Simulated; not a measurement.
Planning a GW calculation on Zr3N4 (R-3m).

The structure is trigonal, space group R-3m (No. 166). Conventional cell: a = 3.435 Å, b = 3.435 Å, c = 25.352 Å, α = 90.00°, β = 90.00°, γ = 120.00°. Nearest to Zr lie 7 N at 2.05 to 2.60 Å. Nearest to Zr lie 6 N at 2.29 Å. Nearest to N lie 6 Zr at 2.29 to 2.60 Å. Nearest to N lie 4 Zr at 2.05 to 2.28 Å. Farther neighbours and most contacts between anions are not listed.

```
Zr N
1.0
     1.71772    0.99173    8.45069
    -1.71772    0.99173    8.45069
     0.00000   -1.98345    8.45069
Zr N
3 4
Direct
  0.22195 0.22195 0.22195
  0.77805 0.77805 0.77805
  0.00000 0.00000 0.00000
  0.62178 0.62178 0.62178
  0.86794 0.86794 0.86794
  0.13206 0.13206 0.13206
  0.37822 0.37822 0.37822
```

The cell and positions are those that the Materials Project relaxed with its own functionals (PBE, PBE+U or r2SCAN), kept fixed.

Runs so far (start LDA, PAW set soft_1 files, 6×6×6 mesh). Times are wall times on 1 × NVIDIA H100 80GB HBM3 (shared by 3 runs) with 4 threads of AMD EPYC 7R13 (Zen 3), shared host, good to a factor of about two.

| bands summed | cutoff (eV) | gap on the mesh (eV) | time |
| --- | --- | --- | --- |
| 140 | 69 | 1.465 | 40 s |
| 345 | 138 | 1.635 | 1.7 min |

Q: What should the next rung give, with 712 bands and screening to 230 eV, and where is the limit?

The error falls about as one over the bands when the cutoff rises with them. A line through the two highest rungs given predicts 1.695 eV; the run gave 1.725 eV, a miss of 0.030 eV, so the law fails here: the steps don't follow it yet. The two highest rungs put the limit near 1.810 eV, the pair below near 1.751 eV; neither can be trusted until a further rung is run.

Gaps are over the mesh's points; an edge off the mesh would be missed. Limits: not at the basis limit; no spin-orbit coupling.

[Paths, hosts, dates, memory and timing lines, banners, echoed tables and standing remarks are left out of the program output.]

[Logs are printed without paths, hosts, clocks, repeated set-up lines and the standing remarks that a program may print on its own settings, such as how far it seeks lower states.]

[Runs of the session that timed out or met a known fault of the program may be left out.]

[Cells called generated may have been cut or substituted from an entry of the Crystallography Open Database or the Materials Project.]

[Hosts, paths, dates, database ids (printed as entryN), source tags and the programs' standing remarks are cut or masked in the printed files.]
